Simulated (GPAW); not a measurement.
# LiBr: optical spectrum from first principles

Wanted: where LiBr starts to absorb, how strongly, and its refractive index.

Program: GPAW 26.7.0. Level of theory: DFT, PBE, plane-wave PAW (GPAW data sets), scalar-relativistic, RPA, optical limit. Results are calculated unless marked as measured.

## Step 1: Starting point

The structure is cubic, space group Fm-3m (No. 225). The conventional cell has a = 5.501 Å, b = 5.501 Å, c = 5.501 Å, α = 90.00°, β = 90.00°, γ = 90.00°. Br has 6 Li at 2.75 Å nearest. Nearest to Li lie 6 Br at 2.75 Å. Farther neighbours and most contacts between anions are not listed.

## Step 2: Ground state

First the ground state: is it a metal or has it a gap?

This step: DFT, PBE, plane-wave PAW (GPAW data sets), scalar-relativistic, ground state (GPAW 26.7.0).

gs.py

```python
from ase import Atoms
from ase.dft.bandgap import bandgap
from gpaw import GPAW, PW, FermiDirac

atoms = Atoms(['Br', 'Li'],
              cell=[[0.000000000000, 2.750650000000, 2.750650000000],
                    [2.750650000000, 0.000000000000, 2.750650000000],
                    [2.750650000000, 2.750650000000, 0.000000000000]],
              scaled_positions=[[0.500000000000, 0.500000000000, 0.500000000000],
                                [0.000000000000, 0.000000000000, 0.000000000000]],
              pbc=[True, True, True])
atoms.calc = GPAW(mode=PW(500), xc='PBE', kpts={'size': (7, 7, 7), 'gamma': True},
                  occupations=FermiDirac(0.05), maxiter=150, txt='gs.txt')
print('energy (eV)', atoms.get_potential_energy())
print('Fermi level (eV)', atoms.calc.get_fermi_level())
print('valence electrons', atoms.calc.get_number_of_electrons())
print('gap (eV)', bandgap(atoms.calc, output=None)[0])
print('direct gap (eV)', bandgap(atoms.calc, direct=True, output=None)[0])
atoms.calc.write('gs.gpw')
```

Run with:

```
$ OMP_NUM_THREADS=1 python gs.py
```

Numbers of over 12 decimals in the logs are rounded to 6 here.

The log of the run:

```text
__  _  _
 | _ |_)|_||  |
 |__||  | ||/\| - 26.7.0

Versions:
  Python: 3.12.14
  ASE:    3.29.0
  Numpy:  2.5.5
  Scipy:  1.18.1
  Libxc:  7.0.0

Input parameters:
  mode=PW(ecut=500.0),
  kpts=MonkhorstPack(size=(7, 7, 7), gamma=True),
  maxiter=150,
  occupations=Occupations(name='fermi-dirac', width=0.05, fixmagmom=False),
  xc=XC(name='PBE')

Diagonalizing LCAO Hamiltonian
Converting LCAO to pw mode

                Br

       Li

Atoms  # Å, Bohr magnetons
|   | symbol |        x |        y |        z |    initial magnetic moments |
| 0 |     Br | 2.750650 | 2.750650 | 2.750650 | ( 0.0000,  0.0000,  0.0000) |
| 1 |     Li | 0.000000 | 0.000000 | 0.000000 | ( 0.0000,  0.0000,  0.0000) |

Unit cell  # Å
| periodic |        x |        y |        z |  lengths |    angles |
|      yes | 0.000000 | 2.750650 | 2.750650 | 3.890007 | 60.000000 |
|      yes | 2.750650 | 0.000000 | 2.750650 | 3.890007 | 60.000000 |
|      yes | 2.750650 | 2.750650 | 0.000000 | 3.890007 | 60.000000 |

Number of symmetries: 48
Symmetry operations  # r_c * U_cc + t_c -> r_c
|    | kind |            matrix            |
|  0 |  σ   |  1, 0, 0,  1, 0,-1,  1,-1, 0 |
|  1 |  C2  |  1, 0, 0,  1,-1, 0,  1, 0,-1 |
|  2 |  E   |  1, 0, 0,  0, 1, 0,  0, 0, 1 |
|  3 |  σ   |  1, 0, 0,  0, 0, 1,  0, 1, 0 |
|  4 |  C4  |  1, 0,-1,  1, 0, 0,  1,-1, 0 |
|  5 |  S6  |  1, 0,-1,  1,-1, 0,  1, 0, 0 |
|  6 |  σ   |  1, 0,-1,  0, 1,-1,  0, 0,-1 |
|  7 |  C3  |  1, 0,-1,  0, 0,-1,  0, 1,-1 |
|  8 |  S6  |  1,-1, 0,  1, 0, 0,  1, 0,-1 |
|  9 |  C4  |  1,-1, 0,  1, 0,-1,  1, 0, 0 |
| 10 |  C3  |  1,-1, 0,  0,-1, 1,  0,-1, 0 |
| 11 |  σ   |  1,-1, 0,  0,-1, 0,  0,-1, 1 |
| 12 |  σ   |  0, 1, 0,  1, 0, 0,  0, 0, 1 |
| 13 |  C4  |  0, 1, 0,  0, 1,-1, -1, 1, 0 |
| 14 |  C3  |  0, 1, 0,  0, 0, 1,  1, 0, 0 |
| 15 |  S6  |  0, 1, 0, -1, 1, 0,  0, 1,-1 |
| 16 |  C2  |  0, 1,-1,  1, 0,-1,  0, 0,-1 |
| 17 |  σ   |  0, 1,-1,  0, 1, 0, -1, 1, 0 |
| 18 |  S4  |  0, 1,-1,  0, 0,-1,  1, 0,-1 |
| 19 |  C4  |  0, 1,-1, -1, 1, 0,  0, 1, 0 |
| 20 |  C3  |  0, 0, 1,  1, 0, 0,  0, 1, 0 |
| 21 |  σ   |  0, 0, 1,  0, 1, 0,  1, 0, 0 |
| 22 |  S6  |  0, 0, 1,  0,-1, 1, -1, 0, 1 |
| 23 |  C4  |  0, 0, 1, -1, 0, 1,  0,-1, 1 |
| 24 |  S4  |  0, 0,-1,  1, 0,-1,  0, 1,-1 |
| 25 |  C3  |  0, 0,-1,  0, 1,-1,  1, 0,-1 |
| 26 |  C2  |  0, 0,-1,  0,-1, 0, -1, 0, 0 |
| 27 |  S6  |  0, 0,-1, -1, 0, 0,  0,-1, 0 |
| 28 |  S4  |  0,-1, 1,  1,-1, 0,  0,-1, 0 |
| 29 |  C4  |  0,-1, 1,  0, 0, 1, -1, 0, 1 |
| 30 |  C2  |  0,-1, 1,  0,-1, 0,  1,-1, 0 |
| 31 |  σ   |  0,-1, 1, -1, 0, 1,  0, 0, 1 |
| 32 |  C3  |  0,-1, 0,  1,-1, 0,  0,-1, 1 |
| 33 |  S6  |  0,-1, 0,  0, 0,-1, -1, 0, 0 |
| 34 |  S4  |  0,-1, 0,  0,-1, 1,  1,-1, 0 |
| 35 |  C2  |  0,-1, 0, -1, 0, 0,  0, 0,-1 |
| 36 |  C2  | -1, 1, 0,  0, 1, 0,  0, 1,-1 |
| 37 |  S6  | -1, 1, 0,  0, 1,-1,  0, 1, 0 |
| 38 |  S4  | -1, 1, 0, -1, 0, 1, -1, 0, 0 |
| 39 |  C3  | -1, 1, 0, -1, 0, 0, -1, 0, 1 |
| 40 |  S6  | -1, 0, 1,  0, 0, 1,  0,-1, 1 |
| 41 |  C2  | -1, 0, 1,  0,-1, 1,  0, 0, 1 |
| 42 |  C3  | -1, 0, 1, -1, 1, 0, -1, 0, 0 |
| 43 |  S4  | -1, 0, 1, -1, 0, 0, -1, 1, 0 |
| 44 |  C2  | -1, 0, 0,  0, 0,-1,  0,-1, 0 |
| 45 |  i   | -1, 0, 0,  0,-1, 0,  0, 0,-1 |
| 46 |  σ   | -1, 0, 0, -1, 1, 0, -1, 0, 1 |
| 47 |  C2  | -1, 0, 0, -1, 0, 1, -1, 1, 0 |

BZ-sampling:
  Number of BZ points: 343
  Number of IBZ points: 20

  Monkhorst-Pack size: [7, 7, 7]
  Monkhorst-Pack shift: [0, 0, 0]

K-points  # in reciprocal-cell coordinates
|     |                                coordinates |     weight |
|   0 | (  0.00000000,   0.00000000,   0.00000000) | 0.00291545 |
|   1 | (  0.14285714,   0.14285714,   0.00000000) | 0.01749271 |
|   2 | (  0.14285714,   0.14285714,   0.14285714) | 0.02332362 |
|   3 | (  0.28571429,   0.14285714,   0.14285714) | 0.03498542 |
|   4 | (  0.28571429,   0.28571429,   0.00000000) | 0.01749271 |
|   5 | (  0.28571429,   0.28571429,   0.14285714) | 0.06997085 |
|   6 | (  0.28571429,   0.28571429,   0.28571429) | 0.02332362 |
|   7 | (  0.42857143,  -0.28571429,  -0.28571429) | 0.03498542 |
|   8 | (  0.42857143,   0.28571429,  -0.42857143) | 0.13994169 |
|   9 | (  0.42857143,   0.28571429,  -0.28571429) | 0.06997085 |
| ... |                                            |            |
|  19 | (  0.42857143,   0.42857143,   0.42857143) | 0.02332362 |

Plane wave coefficients: 1067
Cutoff: 500.0 eV

Spin-components: 1 (collinear spins)
Bands:           8
Projectors:      8
Spin-degeneracy: 2
Datatype:        complex128

Parallelization:
  kpt:    1
  domain: 1
  band:   1

Density:
  Valence electrons: 8.0
  Components: 1
  Grid points: [21 21 21]
  Charge: 0.0  # |e|

Potential:
  Grid points: [21 21 21]

species:
  Br:
    name:    Bromine
    id:
    Z:       35.0
    valence: 7
    core:    28
    charge:  0.0  # [|e|]
    compensation charges:
      type: gauss
      rc: 0.35  # [Å]
      lmax: 2
    cutoffs:
      filter: 1.98  # [Å]
      core: 2.38  # [Å]
    projectors
    | kind |    occ | energy [eV] | rcut [Å] |
    |   4s |  2.000 |     -20.121 |    1.111 |
    |   4p |  5.000 |      -7.861 |    1.111 |
    |    s |        |       7.091 |    1.111 |
    |    p |        |      19.351 |    1.111 |
    |    d |        |       0.000 |    1.111 |

    Using partial waves for Br as LCAO basis

  Li:
    name:    Lithium
    id:
    Z:       3.0
    valence: 1
    core:    2
    charge:  0.0  # [|e|]
    compensation charges:
      type: gauss
      rc: 0.33  # [Å]
      lmax: 2
    cutoffs:
      filter: 1.91  # [Å]
      core: 2.55  # [Å]
    projectors
    | kind |    occ | energy [eV] | rcut [Å] |
    |   2s |  1.000 |      -2.874 |    1.058 |
    |   2p |  0.000 |      -1.090 |    1.058 |
    |    s |        |      24.337 |    1.058 |

    Using partial waves for Li as LCAO basis

Reference energy: -71105.035549  # eV

eigensolver:
  PPCG
  Converge bands: occupied
  niter=2

density mixing:
  MSR1-Mixer
  Pratt-step length: 0.05
  Maximum mixing coefficient: 0.75
  Old densities: 10
  SVD Regularization: 0.005
  Good broyden scale: 1.0
  Trust region scale: 1.0
  Backstep threshold: 4.0
  History deletion threshold: 6.0
  Fourier metric: weight=20.0, sigma=0.015

occupation numbers:
  Fermi-Dirac:
    width: 0.0500  # eV

poisson solver:
  ecut: 4000.0  # eV

xc functional:
  name: PBE with 2 nearest neighbor stencil

convergence criteria:
- Maximum [total energy] change in last 3 cyles: 0.0005 eV / valence electron
- Maximum integral of absolute [dens]ity change: 0.0001 electrons / valence electron
- Maximum integral of absolute [eigenst]ate change: 4e-08 eV^2 / valence electron
maximum number of iterations: 150

SCF iterations
|iter     |      energy | eigst |  dens |
|iter:   1||   -6.591220 | -1.23 |       |
|iter:   2||   -6.592414 | -3.20 | -1.34 |
|iter:   3||   -6.605601 | -3.26 | -1.36 |
|iter:   4||   -6.608404 | -4.34 | -1.89 |
|iter:   5||   -6.608556c| -5.41 | -2.62 |
|iter:   6||   -6.608562c| -6.17 | -3.21 |
|iter:   7||   -6.608562c| -8.26c| -4.35c|

Converged in 7 steps
SCF loop duration: 3.095 s (0.442 s/step)
Energy contributions relative to reference atoms: (reference = -71105.035549)

Energy contributions:
  Kinetic:           8.810407
  Coulomb:          -9.041563
  Zero:             -0.015081
  External:          0.000000
  Xc:               -6.362326
  Entropy:          -0.000000
  Spinorbit:         0.000000
  ----------------------------
  Free energy:      -6.608562
  Extrapolated:     -6.608562

dipole moment: (-3.170406, -3.170406, -3.170406)  # |e|*Ang

Fermi level: 3.112
Eigenvalues  # (at kpt = [0.000, 0.000, 0.000])
| band index |      eig [eV] | occ [0-2] |
|          0 |       -12.578 |     2.000 |
|          1 |         0.844 |     2.000 |
|          2 |         0.844 |     2.000 |
|          3 |         0.844 |     2.000 |
|          4 |         5.781 |     0.000 |
|          5 |        13.126 |     0.000 |
|          6 |        13.126 |     0.000 |
|          7 |        13.126 |     0.000 |

Gap: 4.936 eV
Transition (v -> c):
  (s=0, k=0, n=3, [0.00, 0.00, 0.00]) -> (s=0, k=0, n=4, [0.00, 0.00, 0.00])
No difference between direct/indirect transitions

--- standard output ---
energy (eV) -6.608562
Fermi level (eV) 3.111678
valence electrons 8.0
gap (eV) 4.936329
direct gap (eV) 4.936329
```

Run time: 4.5 s. Hardware: 1 thread of Arm Neoverse V1, shared host; peak memory 0.13 GiB.

Numbers from this step:

| Quantity | Value |
| --- | --- |
| energy | -6.609 eV |
| Fermi energy | 3.112 eV |
| gap on the k-mesh | 4.936 eV |
| direct gap on the mesh | 4.936 eV |
| electrons | 8 |

There is a gap, 4.94 eV on this mesh (points off the mesh can give less), so no carriers' term is needed.

## Step 3: Bands for the response

At the fixed density, many empty bands are solved on the mesh of the response, since the spectrum sums over them.

This step: DFT, PBE, plane-wave PAW (GPAW data sets), scalar-relativistic, bands at fixed density (GPAW 26.7.0).

nscf.py

```python
from ase.dft.bandgap import bandgap
from gpaw import GPAW, FermiDirac

calc = GPAW('gs.gpw').fixed_density(kpts={'size': (11, 11, 11), 'gamma': True}, nbands=32, convergence={'bands': 26},
                                    occupations=FermiDirac(0.001), txt='nscf.txt')
print('gap (eV)', bandgap(calc, output=None)[0])
print('direct gap (eV)', bandgap(calc, direct=True, output=None)[0])
print('top band over the Fermi level (eV)', min(calc.get_eigenvalues(kpt=k)[25] for k in range(len(calc.get_ibz_k_points()))) - calc.get_fermi_level())
calc.write('full.gpw', mode='all')
```

Run with:

```
$ OMP_NUM_THREADS=1 python nscf.py
```

The log of the run:

```text
Diagonalizing LCAO Hamiltonian
Converting LCAO to pw mode
convergence criteria:
- Maximum integral of absolute [eigenst]ate change: 4e-08 eV^2 / valence electron
maximum number of iterations: 150

SCF iterations
|iter     |      energy | eigst |  dens |
|iter:   1||             | +3.51 |       |
|iter:   2||             | +1.80 |       |
|iter:   3||             | -0.54 |       |
|iter:   4||             | -2.00 |       |
|iter:   5||             | -3.57 |       |
|iter:   6||             | -4.70 |       |
|iter:   7||             | -6.14 |       |
|iter:   8||             | -6.98 |       |
|iter:   9||             | -7.64c|       |
SCF steps: 9
  __  _  _
 | _ |_)|_||  |
 |__||  | ||/\| - 26.7.0

Versions:
  Python: 3.12.14
  ASE:    3.29.0
  Numpy:  2.5.5
  Scipy:  1.18.1
  Libxc:  7.0.0

Input parameters:
  mode=PW(ecut=500.0),
  convergence={'bands': 26},
  gpts=array([21, 21, 21]),
  kpts=MonkhorstPack(size=(11, 11, 11), gamma=True),
  maxiter=150,
  nbands=32,
  occupations=Occupations(name='fermi-dirac', width=0.001, fixmagmom=False),
  parallel={},
  xc=XC(name='PBE')

--- standard output ---
gap (eV) 4.930098
direct gap (eV) 4.936329
top band over the Fermi level (eV) 29.609118
```

The job ended after 37 s (1 thread; peak memory 0.17 GiB).

Numbers from this step:

- gap on the k-mesh: 4.930 eV

(Continued in part 2 of 2.)

[Machine, clock and banner lines and Python warnings are left out of the logs.]

[Logs are printed without paths, hosts, clocks, repeated set-up lines and the standing remarks that a program may print on its own settings, such as how far it seeks lower states.]

[Hosts, paths, dates, database ids (printed as entryN), source tags and the programs' standing remarks are cut or masked in the printed files.]
